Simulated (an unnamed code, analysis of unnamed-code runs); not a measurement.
**Li2O (Fm-3m):H_O, thermodynamic levels from a 96-atom cell**

Charge states of H_O in Li2O (Fm-3m), set against the band edges. Model: a cell of 96 host atoms with 1 O taken out and 1 H put in.

Method: place-levels on r2SCAN runs: charge-transition levels and formation energies with image-charge correction and potential alignment at the atomic sites, in the unnamed code.

## 1. Starting point

The cell holds 96 atoms: 64 Li, 31 O and 1 H. Its edges and angles: a = 9.146 Å, b = 9.146 Å, c = 9.146 Å, α = 90.0°, β = 90.0°, γ = 90.0°. It derives from Li2O (space group Fm-3m). Nearest the centre at fractional (0.500, 0.500, 0.500): H93 at 0.00 Å, Li4 at 1.98 Å, Li31 at 1.98 Å, Li20 at 1.98 Å, Li54 at 1.98 Å, Li62 at 1.98 Å, Li73 at 1.98 Å, Li39 at 1.98 Å.

Screening for the image-charge correction: ε∞ = 2.93, ε0 = 6.74, computed on the host (DFPT, PBEsol, on the LDA cell), and a cell off the functional's own equilibrium shifts the ionic part.

The cell's shortest repeat is 9.1 Å.

## 2. The runs of each charge state

A transition level is the Fermi level at which two charge states cost the same, so each charge needs its own total energy, at its own relaxed structure.

Random displacements of about 0.05 Å break the site symmetry at the start, so that the relaxation can reach a distorted minimum if there is one. Forces are taken at the zone centre alone. The cell holds 1 electron fewer than the neutral one, with a uniform background that keeps it neutral on the whole.

The sampling was tested on the host first: at the k-points planned (1x1x1 Gamma-centred) its energy lies 0.002 eV an atom from the dense-mesh value, under the bound of 0.02 eV set for this test; that bounds the host's error, not the defect's.

One state's input; the others differ in charge, spin, start and seed, and in occupations where the table says so.

qp1.relax_smeared/input.yaml

```yaml
crystal:
  lattice:
    - [9.14563335, 0.0, 0.0]
    - [0.0, 9.14563335, 0.0]
    - [0.0, 0.0, 9.14563335]
  atoms:
    - { symbol: Li, position: [0.125, 0.125, 0.375] }
    - { symbol: Li, position: [0.125, 0.375, 0.125] }
[... 1 atom line left out ...]
    - { symbol: Li, position: [0.375, 0.375, 0.375] }
[... 15 atom lines left out ...]
    - { symbol: Li, position: [0.375, 0.375, 0.625] }
[... 3 atom lines left out ...]
    - { symbol: O, position: [0.25, 0.25, 0.5] }
[... 6 atom lines left out ...]
    - { symbol: Li, position: [0.375, 0.625, 0.375] }
[... 3 atom lines left out ...]
    - { symbol: O, position: [0.25, 0.5, 0.25] }
[... 3 atom lines left out ...]
    - { symbol: Li, position: [0.375, 0.625, 0.625] }
[... 7 atom lines left out ...]
    - { symbol: O, position: [0.25, 0.5, 0.75] }
    - { symbol: O, position: [0.25, 0.75, 0.5] }
[... 5 atom lines left out ...]
    - { symbol: Li, position: [0.625, 0.375, 0.375] }
[... 3 atom lines left out ...]
    - { symbol: O, position: [0.5, 0.25, 0.25] }
[... 3 atom lines left out ...]
    - { symbol: Li, position: [0.625, 0.375, 0.625] }
[... 7 atom lines left out ...]
    - { symbol: O, position: [0.5, 0.25, 0.75] }
[... 1 atom line left out ...]
    - { symbol: O, position: [0.75, 0.25, 0.5] }
    - { symbol: Li, position: [0.625, 0.625, 0.375] }
[... 8 atom lines left out ...]
    - { symbol: O, position: [0.5, 0.75, 0.25] }
    - { symbol: O, position: [0.75, 0.5, 0.25] }
[... 5 atom lines left out ...]
    - { symbol: Li, position: [0.625, 0.625, 0.625] }
[... 3 atom lines left out ...]
    - { symbol: H, position: [0.5, 0.5, 0.5] }
    - { symbol: O, position: [0.5, 0.75, 0.75] }
    - { symbol: O, position: [0.75, 0.5, 0.75] }
    - { symbol: O, position: [0.75, 0.75, 0.5] }
  host:
    repeats: [2, 2, 2]
    atoms:
      - { symbol: Li, position: [0.25, 0.25, 0.75] }
      - { symbol: Li, position: [0.25, 0.75, 0.25] }
      # ... 10 more atoms of the perfect host
total_charge: 1
basis:
  ecutwfc: 500
  xc_grid: 2
hamiltonian:
  xc: r2scan
kpoints:
  mp_grid: { grid: [1, 1, 1] }
scf:
  occupations: { method: fermi_dirac, width: 0.01 }
  max_iter: 100
output:
  forces: true
  charged_corrections:
    epsilon: 2.93
    static_epsilon: 6.74
    defect_position: [0.5, 0.5, 0.5]
relax:
  f_tol: 0.01
  max_steps: 80
  random_displacement: { amplitude: 0.05, seed: 8961 }
checkpoint:
  write: "../qp1.relax_smeared.run"
  compress: false
  write_wavefunctions: true
  write_every: 100000
```

On the command line:

```console
> dft run input.yaml --threads 4 --pin off --max-ram 14131MiB --backend cpu --events-out ev --progress --plain --runs-dir out
```

The run of this state that the levels use, under r2SCAN:

qp1.point/input.yaml

```yaml
crystal:
  checkpoint: "../qp1.relax_smeared.run"
  host: checkpoint
total_charge: 1
basis:
  ecutwfc: 500
  xc_grid: 2
hamiltonian:
  xc: r2scan
kpoints:
  mp_grid: { grid: [1, 1, 1] }
scf:
  occupations: { method: fermi_dirac, width: 0.01 }
  max_iter: 100
output:
  forces: true
  eigenvalues: true
  charged_corrections:
    epsilon: 2.93
    static_epsilon: 6.74
    defect_position: [0.5, 0.5, 0.5]
  eigenstates: { localisation: true }
  populations: true
  band_densities: [{ bands: [v1, v1] }, { bands: [c1, c1] }]
  write_density: true
  write_potential: true
  volumetric_format: npy
checkpoint:
  read: "../qp1.relax_smeared.run"
  write: "../qp1.point.run"
  compress: false
  write_wavefunctions: false
  write_every: 100000
```

Relaxations under r2SCAN at the zone centre alone; times on 4 threads of Arm Neoverse V2, shared host:

```
charge  moment (μB)  occupations    outcome  steps  largest displacement against the far atoms (Å)     time
    +1            0  fermi-dirac  converged      5                                            0.14     54 s
     0            1  fermi-dirac  converged     15                                            1.36  6.6 min
```

Single points under r2SCAN at the zone centre alone; times on 4 threads of Arm Neoverse V2, shared host:

```
charge  moment (μB)  occupations    outcome   time
    +1            0  fermi-dirac  converged  7.7 s
     0            1  fermi-dirac  converged   35 s
```

Distances (Å) from H93 to the nearest atoms after relaxation with r2SCAN:

```
charge  moment (μB)       1.       2.       3.       4.       5.       6.
     0            1  Li 1.69  Li 1.69  Li 1.69  Li 1.69   O 2.56   O 2.56
    +1            0  Li 2.12  Li 2.12  Li 2.12  Li 2.12  Li 2.12  Li 2.12
```

## 3. place-levels, r2SCAN

A charged cell interacts with its images and the background, and its potential has another zero than the host's. place-levels removes the first by a point-charge model, screened by the static dielectric constant since the ions have relaxed around the charge, and the second by comparing potentials at atoms far from the defect.

The host is a run of the defect-free crystal in the same cutoffs, grids and k-points, so that basis and sampling errors cancel in part in the differences. Its band edges come from a run of the primitive cell that searches the zone for them. The host is run in a cell of 12 atoms on a matching mesh. Chemical potentials are energies per atom of O (O2 molecule) and H (H2 molecule), run with the same functional and cutoff.

levels.point.yaml

```yaml
host:
  run: host.point.run
  levels_from: { run: edges.point.run }
states: [qp1.point.run, q0_M1.point.run]
geometry_from:
  qp1.point.run: qp1.relax_smeared.run
  q0_M1.point.run: q0_M1.relax_smeared.run
chemical_potentials:
  O:
    energy: -565.983079
    dataset: "<sha256 of the dataset>"
  H:
    energy: -15.945667
    dataset: "<sha256 of the dataset>"
epsilon: 2.93
static_epsilon: 6.74
vertical:
  - { from: qp1.point.run, to: qp1.point_neutral.run }
```

On the command line:

```console
> dft place-levels levels.point.yaml -- --threads 4 --pin off --max-ram 14131MiB
```

Numbers of over 12 decimals in the logs are rounded to 6 here.

The log of the run:

```text
[... repeated set-up lines and file paths are left out, and long positions are rounded to six places ...]
(+1/0) 4.987 eV above the valence edge, 0.780 eV under the conduction edge
formation energy of charge +1: +2.567 eV with the Fermi level at the valence edge
formation energy of charge 0: +7.554 eV with the Fermi level at the valence edge
vertical +1 to 0: no energy, since no alignment is typed
  the change from vertical[0].from (qp1.point.run) to vertical[0].to (qp1.point_neutral.run): by its potential at epsilon 2.93 it is spread over the cell along a vector, with an rms radius of about 7.7 Å (4.4 4.4 4.4 Å across the planes of the cell's [...]
  edges by r2scan of host.levels_from (edges.point.run), its mesh sampled to repeats of 32.33 Å (the valence edge -0.006 eV and the conduction edge -0.001 eV from those of the host's own run), gap 5.767 eV; the host is sampled to repeats of 9.15 Å
  the defect's cells are sampled to repeats of 9.15 Å, like sampling
  charge +1: -30880.2506 eV with its correction of +0.241 eV, at epsilon 6.74, aligned at sites: -0.0900 eV, mean over 51 atomic sites at or beyond 4.57 Å from the defect at [0.5000, 0.5000, 0.5000], with +0.000000 for the charge's moments and without [...]
  charge 0: +0.000 eV for its dipole among its images, +0.012 omitted
  of states[0] (qp1.point.run): it parts from the run at its places by a charge that spreads by about 4.4 Å along one vector (1.6 Å or more is wide), by its potential at epsilon 2.93, taken for that of held ions (one typed too small widens it), where the cell [...]
  of states[1] (q0_M1.point.run): its only k-point is the zone centre, where a defect's energies can be off by tenths of an eV or more: see "From the zone centre to a mesh" in the quickstart; [...]
  of vertical[0].from (qp1.point.run): its only k-point is the zone centre, where a defect's energies can be off by tenths of an eV or more: see "From the zone centre to a mesh" in the quickstart; [...]
  of vertical[0].to (qp1.point_neutral.run): its only k-point is the zone centre, where a defect's energies can be off by tenths of an eV or more: see "From the zone centre to a mesh" in the quickstart; stability_check_not_made
```

It took 0.22 s on 4 threads of Arm Neoverse V2, shared host.

Levels between the charges placed, in eV above the valence top:

```
        gap (eV)  (+1/0)
r2SCAN      5.77    4.99
```

Corrections by state:

```
charge  moment (μB)  image terms and alignment (eV)  band filling (eV)  ε used  over the lowest of its charge, as the program ranks them, band filling apart (eV)
    +1          0.0                           0.241                  -    6.74                                                                              0.000
     0          1.0                           0.000                  -       -                                                                              0.000
```

The charged structures listed were also run neutral, and place-levels reads from each pair, by the potential or the spins, how wide the charge is by which they differ; that can be the carrier of either run.

```
charge  rms radius (Å)  spread where it is widest against the cell (Å)  wide from (Å)  reading
    +1             7.7                                            4.42           1.58     wide
```

The neutral runs of these pairs need not share the spin of the lowest neutral state, and very wide values only mean spread over the cell.

From the program's caveats on the states, each cut to its opening words:

- charge +1: it parts from the run at its places by a charge that spreads by about 4.4 Å along one vector (1.6 Å or more is wide), by its potential at epsilon 2.93, taken [...]
- charge +1, 0 (1 μB): its only k-point is the zone centre, where a defect's energies can be off by tenths of an eV or more
- charge 0 (1 μB): its displacements don't fall off away from the defect: farther atoms stand 0.012 Å off the host's places
- charge 0 (1 μB): flagged: stability check not made

The host's formation energy from the elements is -1.983 eV per atom; it sets how far the chemical potentials can move.

Limit set by the element alone; other compounds of these elements are not counted. Chemical potentials from the elements' reference states: Li 0.00 eV, O -5.95 eV, H 0.00 eV. Formation energies (Li-rich), with the Fermi level at the valence top and at the conduction bottom (gap 5.77 eV):

```
charge  at valence top (eV)  at conduction bottom (eV)  correction included (eV)
    +1                -3.38                       2.38                      0.24
     0                 1.60                       1.60                      0.00
```

| Fermi level (eV) | lowest formation energy (eV) |
| --- | --- |
| 0.00 | -3.38 |
| 0.52 | -2.86 |
| 1.05 | -2.33 |
| 1.57 | -1.81 |
| 2.10 | -1.29 |
| 2.62 | -0.76 |
| 3.15 | -0.23 |
| 3.67 | 0.29 |
| 4.20 | 0.81 |
| 4.72 | 1.34 |
| 5.24 | 1.60 |
| 5.77 | 1.60 |

Limit set by the element alone; other compounds of these elements are not counted. Chemical potentials from the elements' reference states: O 0.00 eV, Li -2.97 eV, H 0.00 eV. Formation energies (O-rich), with the Fermi level at the valence top and at the conduction bottom (gap 5.77 eV):

```
charge  at valence top (eV)  at conduction bottom (eV)  correction included (eV)
    +1                 2.57                       8.33                      0.24
     0                 7.55                       7.55                      0.00
```

Fermi level (eV), lowest formation energy (eV) and a bar from the least value:
```
     0.00       2.57 
     0.52       3.09 ###
     1.05       3.61 ######
     1.57       4.14 #########
     2.10       4.66 #############
     2.62       5.19 ################
     3.15       5.71 ###################
     3.67       6.24 ######################
     4.20       6.76 #########################
     4.72       7.29 ############################
     5.24       7.55 ##############################
     5.77       7.55 ##############################
```

## 4. Results

* gap of the host: 5.77 eV (r2SCAN)
* level (plus 1/0): 4.99 eV above the valence top
* lowest of the charges placed, just above the valence top (0.02 eV): +1
* lowest of the charges placed, just below the conduction bottom (0.02 eV): 0
* lowest formation energy at mid-gap of the charges run, Li-rich: -0.50 eV
* lowest formation energy at mid-gap of the charges run, O-rich: 5.45 eV

Of the charges placed (0 and +1), the lowest changes at 4.99 eV (+1/0) above the valence top, in a gap of 5.77 eV. Charges above +1 and below 0 were not placed, so these runs say nothing of levels that involve them. States placed: +1 at 0 μB; 0 at 1 μB. Other spin states or structures, where not listed, weren't placed. At charge 0 the atom put in ends up to 1.4 Å from its starting place, so the name tells the start alone and the levels can join different sites. H is taken at its element; compounds, which aren't counted here, bound the chemical potentials and would shift these formation energies. Limits: sampling at the zone centre alone can move energies of charged and open-shell states by tenths of an eV or more in cells of this size; r2SCAN makes the gap too small and tends to spread out bound carriers; where a gas molecule sets a chemical potential or the host's formation energy, its binding is uncorrected.

[Logs are printed without paths, hosts, clocks, repeated set-up lines and the standing remarks that a program may print on its own settings, such as how far it seeks lower states.]

[Hosts, paths, dates, database ids (printed as entryN), source tags and the programs' standing remarks are cut or masked in the printed files.]

[Where a table of states has a column of steps, it counts the stored structures, which are thinned; the runs took as many ionic steps or more.]

[A defect's name tells the site on which it was built; relaxed atoms can leave that site.]

[For some hosts the program warned that the k-mesh of the response run may be too coarse for force constants and the static dielectric constant; such warnings are not shown here.]
